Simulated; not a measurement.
**NaCrO2: orbital moments and g values**

What g values does NaCrO2 have, along which axes, and how far do they hang on the level of theory?

Main program and level: unnamed code; DFT, PBE+U, plane-wave PAW, PAW set soft_2, collinear spin, scalar-relativistic.

### Step 1. The starting structure

The structure is trigonal, space group R-3m (No. 166). Conventional cell: a = 2.991 Å, b = 2.991 Å, c = 15.762 Å, α = 90.00°, β = 90.00°, γ = 120.00°. Nearest to Cr lie 6 O at 2.02 Å. Nearest to Na lie 6 O at 2.34 Å. Nearest to O lie 3 Cr at 2.02 Å and 3 Na at 2.34 Å. Farther neighbours and most contacts between anions are not listed.

The structure is a relaxed one from the Materials Project, so its cell can be off by a few per cent.

The primitive cell that is run holds one Cr ion, whose images are parallel to it.

### Step 2. Ground state and spin-orbit pass

One collinear run gives the spin density, also at the nuclei; a second pass then couples the two spin channels by spin-orbit coupling for several directions of the moment, which gives orbital moments and direction energies. U = 3.5 eV on Cr is meant to offset the tendency of semilocal functionals to spread the spin.

File input.yaml:

```yaml
crystal:
  lattice:
    - [1.4954021916, 0.8633708579, 5.2541103959]
    - [-1.4954021916, 0.8633708579, 5.2541103959]
    - [0.0, -1.7267417157, 5.2541103959]
  atoms:
    - { symbol: Cr, position: [0.0, 0.0, 0.0], spin: 3.0 }
    - { symbol: Na, position: [0.5, 0.5, 0.5] }
    - { symbol: O, position: [0.73280372, 0.73280372, 0.73280372] }
    - { symbol: O, position: [0.26719628, 0.26719628, 0.26719628] }
magnetization:
  spin_polarized: true
kpoints:
  mp_grid: { grid: [7, 7, 7] }
scf:
  lower_state_search: "off"
  occupations: { method: fermi_dirac, width: 0.01 }
hamiltonian:
  xc: pbe
  hubbard: [{ species: Cr, l: d, u_eff: 3.5 }]
output:
  efg:
    contact_densities: true
    quadrupole_moments_barn: { Cr: -0.15, Na: 0.104, O: -0.02558 }
  forces: true
  eigenstates:
    nscf_kmesh: { grid: [7, 7, 7] }
    top_band: c30
    magnetocrystalline_anisotropy:
      directions:
# [... lines on directions and stored grids left out ...]
```

The run is started by

```sh
$ dft run input.yaml --threads 2 --pin off --max-ram 5120MiB --backend cpu --events-out ev --progress --plain --runs-dir out
```

Numbers of over 12 decimals in the logs are rounded to 6 here.

The log of the run:

```text
basis.fft_grid_basis auto: the FFT boxes are laid along the combinations [[1, -1, 0], [0, 1, 0], [0, -1, 1]] of the cell's own vectors, 2.991, 5.531 and 2.991 Å long. The dense box has 20×40×20 points. Along the cell's own vectors, as sized, it would have 40×40×40, 4.00 times as many. Of the 12 symmetry operations that the crystal satisfies within crystal.symmetry.tolerance (time reversal apart; of a slab, those that [...]
[...]
Engine: dft, x86_64-unknown-linux-gnu
Pseudopotentials: kind: paw
Pseudopotential: Cr, paw, valence charge 14, recommended cutoff 420 eV (normal), Cr.paw
Pseudopotential: Na, paw, valence charge 9, recommended cutoff 420 eV (normal), Na.paw
Pseudopotential: O, paw, valence charge 6, recommended cutoff 420 eV (normal), O.paw
Functional definition: PBE
  parameter kappa = 0.804
  parameter beta = 0.066725
  exchange = pbe_x(kappa = kappa, mu = beta*pi^2/3)
  correlation = pbe_c(beta = beta)
Crystal: 4 atoms, lattice volume = 40.701 Å³
Basis set: ecut = 420 eV, 791 PW (Γ), FFT grids on a1−a2, a2, −a2+a3, exchange–correlation on 40×80×40 points (8 copies of the dense FFT grid, shifted against one another)
Bands: 23, of which v1, the nominal top of the filled ones, is band 18 counted from 1 (17 counted from 0)
Symmetry: 12 space group operations
Space group: R-3m (ITA 166), of the structure as read, at distance tolerance 3.4e-5 Å
Magnetic group: BNS 166.97 (UNI 1327), of the structure as read, at distance tolerance 3.4e-5 Å
k-points: 44 of 343
Non-local potential: Cr, projectors of the file, l = 0: 3, l = 1: 2, l = 2: 3, l = 3: 1
Non-local potential: Na, projectors of the file, l = 0: 3, l = 1: 2, l = 2: 1
Non-local potential: O, projectors of the file, l = 0: 2, l = 1: 2, l = 2: 1
PAW form: soft (Blöchl's): semilocal exchange-correlation on the pseudo side does not see the compensation charge
PAW one-centre angular grid: Cr, 590 points (default); XC on 64 Gauss nodes
PAW one-centre angular grid: Na, 110 points (default); XC on 64 Gauss nodes
PAW one-centre angular grid: O, 110 points (default); XC on 64 Gauss nodes
Initial density: superposition of atomic densities (chi_scale 0.1, normalization cell, long waves kept (reshape's long-wave potential 0.10 eV rms))
Starting moments: Σ|m| = 3 μB on 1 of 4 sites
Initial wavefunctions: pseudopotential atomic-orbital guess
Functional: x = pbe(κ = 0.804, μ = 0.219515), c = pbe(β = 0.066725)
SCF iter   1: F=—  HF=-5998.976890 eV  |F-HF|=—  |Δ(HF+E_count)|=         —  Δρ=5.47e-2 (↑5.29e-2 ↓5.47e-2)  dr2=2.24e0  dr2_m=5.34e-1  M=3.000 μB ∫|m|=3.372 μB  β_m=0.30  ethr=3.10e-3  ⟨swp⟩=5.0  Hψ=7669  notcnv=0
preconditioner: auto → none  [insulator: Δε(μ)=0.948 eV  Ē_g=16.677 eV  σ=0.010 eV  W_gap=1.00  n_scr=16 (ndim 8)  ℏωp=29.1 eV  f_vac=0.000  D(μ)=0.00/eV (n_scr^D=0)  ε∞_Penn≈4.0]
SCF iter   2: F=—  HF=-5999.043197 eV  |F-HF|=—  |Δ(HF+E_count)|=   6.63e-2  Δρ=4.74e-2 (↑4.74e-2 ↓2.92e-2)  dr2=4.10e-1  dr2_m=3.79e-1  M=3.000 μB ∫|m|=3.423 μB  β_m=0.30  ethr=3.10e-3  ⟨swp⟩=2.2  Hψ=4253  notcnv=0  defer=57
Mixer restart at iter 2: flushing history
spin-set hold released at iteration 2 (the charge has settled, or the pull on large starting moments outlasts its swing): the magnetisation degrees of freedom join the quasi-Newton model from the next iteration; the mixer history was flushed
SCF iter   3: F=—  HF=-5999.311080 eV  |F-HF|=—  |Δ(HF+E_count)|=   2.68e-1  Δρ=2.59e-2 (↑2.59e-2 ↓2.32e-2)  dr2=2.03e-1  dr2_m=1.50e-1  M=3.000 μB ∫|m|=3.355 μB  β_m=0.55  ethr=1.17e-3  ⟨swp⟩=2.0  Hψ=3214  notcnv=0  defer=57
SCF iter   4: F=—  HF=-5999.845429 eV  |F-HF|=—  |Δ(HF+E_count)|=   5.34e-1  Δρ=3.29e-2 (↑3.29e-2 ↓1.93e-2)  dr2=9.66e-1  dr2_m=3.89e-2  M=3.000 μB ∫|m|=3.343 μB  β_m=0.43  ethr=5.80e-4  ⟨swp⟩=3.1  Hψ=4105  notcnv=0  defer=57
SCF iter   5: F=—  HF=-5999.715980 eV  |F-HF|=—  |Δ(HF+E_count)|=   1.29e-1  Δρ=6.48e-3 (↑6.48e-3 ↓2.33e-3)  dr2=1.89e-2  dr2_m=4.36e-3  M=3.000 μB ∫|m|=3.243 μB  β_m=0.49  ethr=5.80e-4  ⟨swp⟩=2.1  Hψ=4530  notcnv=0  defer=63
SCF iter   6: F=—  HF=-5999.721110 eV  |F-HF|=—  |Δ(HF+E_count)|=   5.13e-3  Δρ=3.41e-3 (↑3.41e-3 ↓1.38e-3)  dr2=1.82e-3  dr2_m=2.09e-3  M=3.000 μB ∫|m|=3.217 μB  β_m=0.65  ethr=5.39e-5  ⟨swp⟩=2.6  Hψ=3512  notcnv=0  defer=63
SCF iter   7: F=—  HF=-5999.723534 eV  |F-HF|=—  |Δ(HF+E_count)|=   2.42e-3  Δρ=1.60e-3 (↑1.60e-3 ↓1.22e-3)  dr2=4.61e-4  dr2_m=6.44e-4  M=3.000 μB ∫|m|=3.189 μB  β_m=0.72  ethr=5.19e-6  ⟨swp⟩=2.2  Hψ=3312  notcnv=0  defer=63
SCF iter   8: F=—  HF=-5999.723969 eV  |F-HF|=—  |Δ(HF+E_count)|=   4.35e-4  Δρ=1.82e-4 (↑1.82e-4 ↓1.12e-4)  dr2=8.34e-6  dr2_m=4.51e-6  M=3.000 μB ∫|m|=3.168 μB  β_m=0.79  ethr=1.32e-6  ⟨swp⟩=2.0  Hψ=3924  notcnv=0  defer=63
SCF iter   9: F=—  HF=-5999.723970 eV  |F-HF|=—  |Δ(HF+E_count)|=   3.20e-7  Δρ=6.11e-5 (↑4.54e-5 ↓6.11e-5)  dr2=1.95e-6  dr2_m=6.77e-7  M=3.000 μB ∫|m|=3.167 μB  β_m=0.74  ethr=2.38e-8  ⟨swp⟩=2.0  Hψ=3523  notcnv=0  defer=63
iter 10 did not close the SCF: its close was put off for a magnetic moment that had not settled (scf_convergence_deferred on its scf_iter line)
SCF iter  10: F=-5999.723969 eV  HF=-5999.723969 eV  |F-HF|=3.57e-9  |Δ(HF+E_count)|=   5.24e-7  Δρ=1.46e-5 (↑1.46e-5 ↓1.23e-5)  dr2=4.33e-8  dr2_m=6.09e-8  M=3.000 μB ∫|m|=3.167 μB  β_m=0.81  ethr=2.86e-10  ⟨swp⟩=8.9  Hψ=13230  notcnv=0
SCF iter  11: F=-5999.723969 eV  HF=-5999.723969 eV  |F-HF|=2.42e-9  |Δ(HF+E_count)|=   3.11e-8  Δρ=3.88e-6 (↑3.88e-6 ↓3.50e-6)  dr2=1.52e-9  dr2_m=4.73e-9  M=3.000 μB ∫|m|=3.167 μB  ethr=1.24e-10  ⟨swp⟩=5.0  Hψ=10429  notcnv=0
SCF 1 converged in 11 iterations: F = -5999.723969 eV  dr2 = 1.52e-9
  greatest PAW one-centre occupation: 1.000 electrons in one spin orbital (limit 2), on the Cr atom at site 0 (counted from 0), in its partial waves of l = 0
NSCF: frozen V_eff on 44 k-points
Magnetocrystalline anisotropy: 0 of 44 k-points coupled
Magnetocrystalline anisotropy: 44 of 44 k-points coupled
SCF converged after 11 iterations
Magnetization: 3.0000 μB (19.0000 up, 16.0000 down)
Absolute magnetization: 3.1677 μB (∫|ρ↑−ρ↓|, with the PAW one-centre terms)
Spin contamination: 0.0302 ħ² per cell (⟨S²⟩ above its minimum at these occupations)
Per-site moments (μB) at R_I (Å): [(2.502223, 0.832023), (-0.000219961, 0.966741), (-0.023313, 0.832023), (-0.023313, 0.832023)]
Free energy (F): -5999.723969 eV
Harris-Foulkes:  -5999.723969 eV  (|F-HF|=2.42e-9)
Internal energy: -5999.723969 eV  (E = F + TS)
E sigma→0 (E₀):  -5999.723969 eV
Fermi energy:    10.976251 eV
[...]
--- Forces (eV/Å), atoms counted from 1 ---
  atom   1  Cr    -0.00000000    -0.00000000     0.00000000
  atom   2  Na     0.00000000     0.00000000     0.00000000
  atom   3  O      0.00000000     0.00000000     0.17140841
  atom   4  O      0.00000000    -0.00000000    -0.17140841
  max |Σ_I F_I| component: 1.31e-31 eV/Å
--- PAW observables at the nuclei: V_zz in 10²¹ V/m², potentials from the cell's mean, atoms counted from 1 ---
  atom   1  Cr V_zz =    +1.338178   η = 0.0000   by run symmetry: allowed   C_q = -4.8536 MHz
            electrostatic potential = -2857.900420 V   contact ρ = 76322.662858 e/Å³   contact ρ_s (e/Å³): all electrons -1.636992, valence +3.906456
  atom   2  Na V_zz =    -1.155124   η = 0.0000   by run symmetry: allowed   C_q = -2.9048 MHz
            electrostatic potential = -982.523981 V   contact ρ = 5904.921638 e/Å³   contact ρ_s (e/Å³): all electrons +0.014348, valence +0.012934
  atom   3  O  V_zz =    -1.585239   η = 0.0000   by run symmetry: allowed   C_q = +0.9805 MHz
            electrostatic potential = -624.630618 V   contact ρ = 2156.201905 e/Å³   contact ρ_s (e/Å³): all electrons -0.148611, valence -0.185822
  atom   4  O  V_zz =    -1.585239   η = 0.0000   by run symmetry: allowed   C_q = +0.9805 MHz
            electrostatic potential = -624.630618 V   contact ρ = 2156.201905 e/Å³   contact ρ_s (e/Å³): all electrons -0.148611, valence -0.185822
--- Band table (eV; the first three rows and the last of 88) ---
[...]
Occupation matrices written to <dir>
```

Run time: 36 s. Hardware: 2 threads of Intel Xeon Platinum 8488C (Sapphire Rapids), shared host; peak memory 0.52 GiB.

The cell carries 3.00 μB, S = 3/2 on each ion. Cr (atom 1) has 6 O at 2.02 Å round it and 2.50 μB in its sphere.

Energies and orbital moments by direction:

```csv
direction,energy (meV),orbital moment (μB),on atom 1 (μB)
[1 0 0],0.0000,-0.0281,-0.0310
[0 1 0],0.0000,-0.0281,-0.0310
[0 0 1],-0.1011,-0.0312,-0.0344
[1 1 0],0.0000,-0.0281,-0.0310
[1 0 1],-0.0505,-0.0297,-0.0327
[0 1 1],-0.0505,-0.0297,-0.0327
[1 1 1],-0.0337,-0.0291,-0.0322
```

With g(n) = 2.0023 + L(n)/S, L and S summed over the cell's ions (S = 3/2), fitted to a symmetric tensor and averaged over the point group, the principal values are:

```csv
g,axis x,axis y,axis z
1.9815,0.00,0.00,1.00
1.9836,0.00,1.00,0.00
1.9836,1.00,0.00,0.00
```

The direction energies per ion, fitted to a tensor and divided by S(S − 1/2), give D = -0.543 cm⁻¹ (-16.3 GHz).

Isotropic hyperfine couplings from the spin density at the nuclei:

| atom | nucleus | atoms with this value | A_iso (MHz) |
| --- | --- | --- | --- |
| 1 | ⁵³Cr | 1 | 20.4 |
| 3 | ¹⁷O | 2 | 4.4 |
| 2 | ²³Na | 1 | 0.8 |

The ion's own value rests on core polarisation and comes out too small in this program at this level.

### Step 3. The ladder

No level is known beforehand to be right for these quantities, so the functional, U and numerical settings are varied. All functionals run on PAW datasets made for PBE.

Times are on 2 threads of Intel Xeon Platinum 8488C (Sapphire Rapids), shared host.

| run | mesh | time | moment (μB) | g₁ | g₂ | g₃ | D (MHz) | A_iso ⁵³Cr (MHz) | A_iso ¹⁷O (MHz) |
| --- | --- | --- | --- | --- | --- | --- | --- | --- | --- |
| PBE+U Cr 3.5 eV | 7×7×7 | 36 s | 3.00 | 1.9815 | 1.9836 | 1.9836 | -16291 | 20.4 | 4.4 |
| PBE | 7×7×7 | 37 s | 3.00 | 1.9822 | 1.9843 | 1.9843 | -18194 | 18.8 | 0.3 |
| LDA | 7×7×7 | 17 s | 3.00 | 1.9792 | 1.9816 | 1.9816 | -22315 | 15.9 | 3.2 |
| PBE+U Cr 2 eV | 7×7×7 | 51 s | 3.00 | 1.9819 | 1.9839 | 1.9839 | -16863 | 19.9 | 2.7 |
| PBE+U Cr 3.5 eV, finer mesh | 9×9×9 | 47 s | 3.00 | 1.9815 | 1.9836 | 1.9836 | -16268 | 20.5 | 4.4 |

### Step 4. A poor choice and what it does

One setting is now spoilt on purpose, to see whether the program objects and how far the results move.

input.yaml, as its differences from that of step 2:

```diff
@@ -16,3 +16,3 @@
   lower_state_search: "off"
-  occupations: { method: fermi_dirac, width: 0.01 }
+  occupations: { method: fermi_dirac, width: 0.4 }
 hamiltonian:
```

The log of the run:

```text
[...]
band count auto-derived: 25 (N_el = 35.0; filled up to band 18; 23 by the electrons, moments and atoms)
[...]
Crystal: 4 atoms, lattice volume = 40.701 Å³
Basis set: ecut = 420 eV, 791 PW (Γ), FFT grids on a1−a3, a2−a3, a3, exchange–correlation on 40×40×80 points (8 copies of the dense FFT grid, shifted against one another)
Bands: 25, of which v1, the nominal top of the filled ones, is band 18 counted from 1 (17 counted from 0)
[... 1 set-up line as in the run before ...]
[...]
k-points: 44 of 343
[...]
Starting moments: Σ|m| = 3 μB on 1 of 4 sites
[...]
SCF iter   1: F=—  HF=-5999.123830 eV  |F-HF|=—  |Δ(HF+E_count)|=         —  Δρ=5.42e-2 (↑4.84e-2 ↓5.42e-2)  dr2=2.36e0  dr2_m=4.56e-1  M=2.981 μB ∫|m|=3.321 μB  β_m=0.30  ethr=3.10e-3  ⟨swp⟩=4.2  Hψ=7735  notcnv=0
[...]
Free energy (F): -5999.737101 eV
[...]
Internal energy: -5999.657153 eV  (E = F + TS)
E sigma→0 (E₀):  -5999.697127 eV
Entropy (-TS):   -0.079948 eV (-19.987 meV/atom)
Fermi energy:    11.015869 eV
[...]
--- Forces (eV/Å), atoms counted from 1 ---
  atom   1  Cr     0.00000000     0.00000000     0.00000000
  atom   2  Na     0.00000000     0.00000000     0.00000000
  atom   3  O      0.00000000     0.00000000     0.18681817
  atom   4  O      0.00000000    -0.00000000    -0.18681817
  max |Σ_I F_I| component: 1.16e-18 eV/Å
[...]
atom   1  Cr V_zz =    +1.339291   η = 0.0000   by run symmetry: allowed   C_q = -4.8576 MHz
[...]
atom   3  O  V_zz =    -1.565102   η = 0.0000   by run symmetry: allowed   C_q = +0.9680 MHz
[...]
atom   4  O  V_zz =    -1.565102   η = 0.0000   by run symmetry: allowed   C_q = +0.9680 MHz
[...]
--- Band table (eV; the first three rows and the last of 88) ---
[...]
Occupation matrices written to <dir>
[key lines of the parts left out:]
SCF converged after 12 iterations
Magnetization: 2.9959 μB (18.9980 up, 16.0020 down)
```

Elapsed: 41 s, on 2 threads; peak memory 0.48 GiB.

The run ends without an error, and it is unsound (the smearing spills electrons over the gap and shrinks the moment): g averages 1.9828 against 1.9829 and A_iso on Cr (atom 1) is 20.6 MHz against 20.4. The fix: use a width of about 0.01 eV.

### Step 5. Results

```json
{
  "spin": "S = 3/2 on Cr (as for Cr³⁺ d³), 6 O at 2.02 Å",
  "g": "⊥ 1.9836, ∥ 1.9815",
  "D": "-0.543 cm⁻¹ (-16.3 GHz)",
  "A_iso on Cr, atom 1": "20.4 MHz (⁵³Cr)",
  "A_iso on O, atom 3": "4.4 MHz (¹⁷O), unsettled: 0.3 to 4.4 over the runs",
  "A_iso on Na, atom 2": "0.8 MHz (²³Na), unsettled: 0.8 to 2.4 over the runs"
}
```

As a paramagnet of local spins, NaCrO2 has S = 3/2 on each ion and g = ⊥ 1.9836, ∥ 1.9815, with D = -0.543 cm⁻¹ (-16.3 GHz) (PBE+U Cr 3.5 eV); the run puts the contact coupling on Cr at 20 MHz. The shift is negative: in a shell less than half full the orbital moment opposes the spin. D < 0: the spin prefers the main axis. The mean g shift is -0.019 at U = 0 eV, -0.019 at U = 2 eV and -0.019 at U = 3.5 eV. The run with finer mesh moves g by less than 0.0001. Over the levels the principal g values move by up to 0.0030. Over the levels whose D holds up it spans -0.744 cm⁻¹ (-22.3 GHz) to -0.543 cm⁻¹ (-16.3 GHz). Orbital moments are counted in the atomic spheres alone. The contact coupling of a d ion comes from core polarisation, which the runs underestimate, at times by more than half, by the functional and perhaps by the program's treatment of the core; the orbital part of the hyperfine coupling isn't included. The parallel pattern is a device, not a claim about the crystal's order. In it the couplings also hold the fields sent by neighbouring ions, which cancel in part in other patterns, so they aren't those of a dilute ion. In a concentrated magnet the direction energies also hold anisotropic exchange, and the dipolar anisotropy, which can be as large as this, is left out, so the crystal's easy axis can differ.

[Logs are printed without paths, hosts, clocks, repeated set-up lines and the standing remarks that a program may print on its own settings, such as how far it seeks lower states.]

[Hosts, paths, dates, database ids (printed as entryN), source tags and the programs' standing remarks are cut or masked in the printed files.]

[A later check with an all-electron program, on Mn²⁺ in one crystal, gave about the same coupling, so for Mn the shortfall against experiment is probably not the program's treatment of the core; other ions were not checked so.]
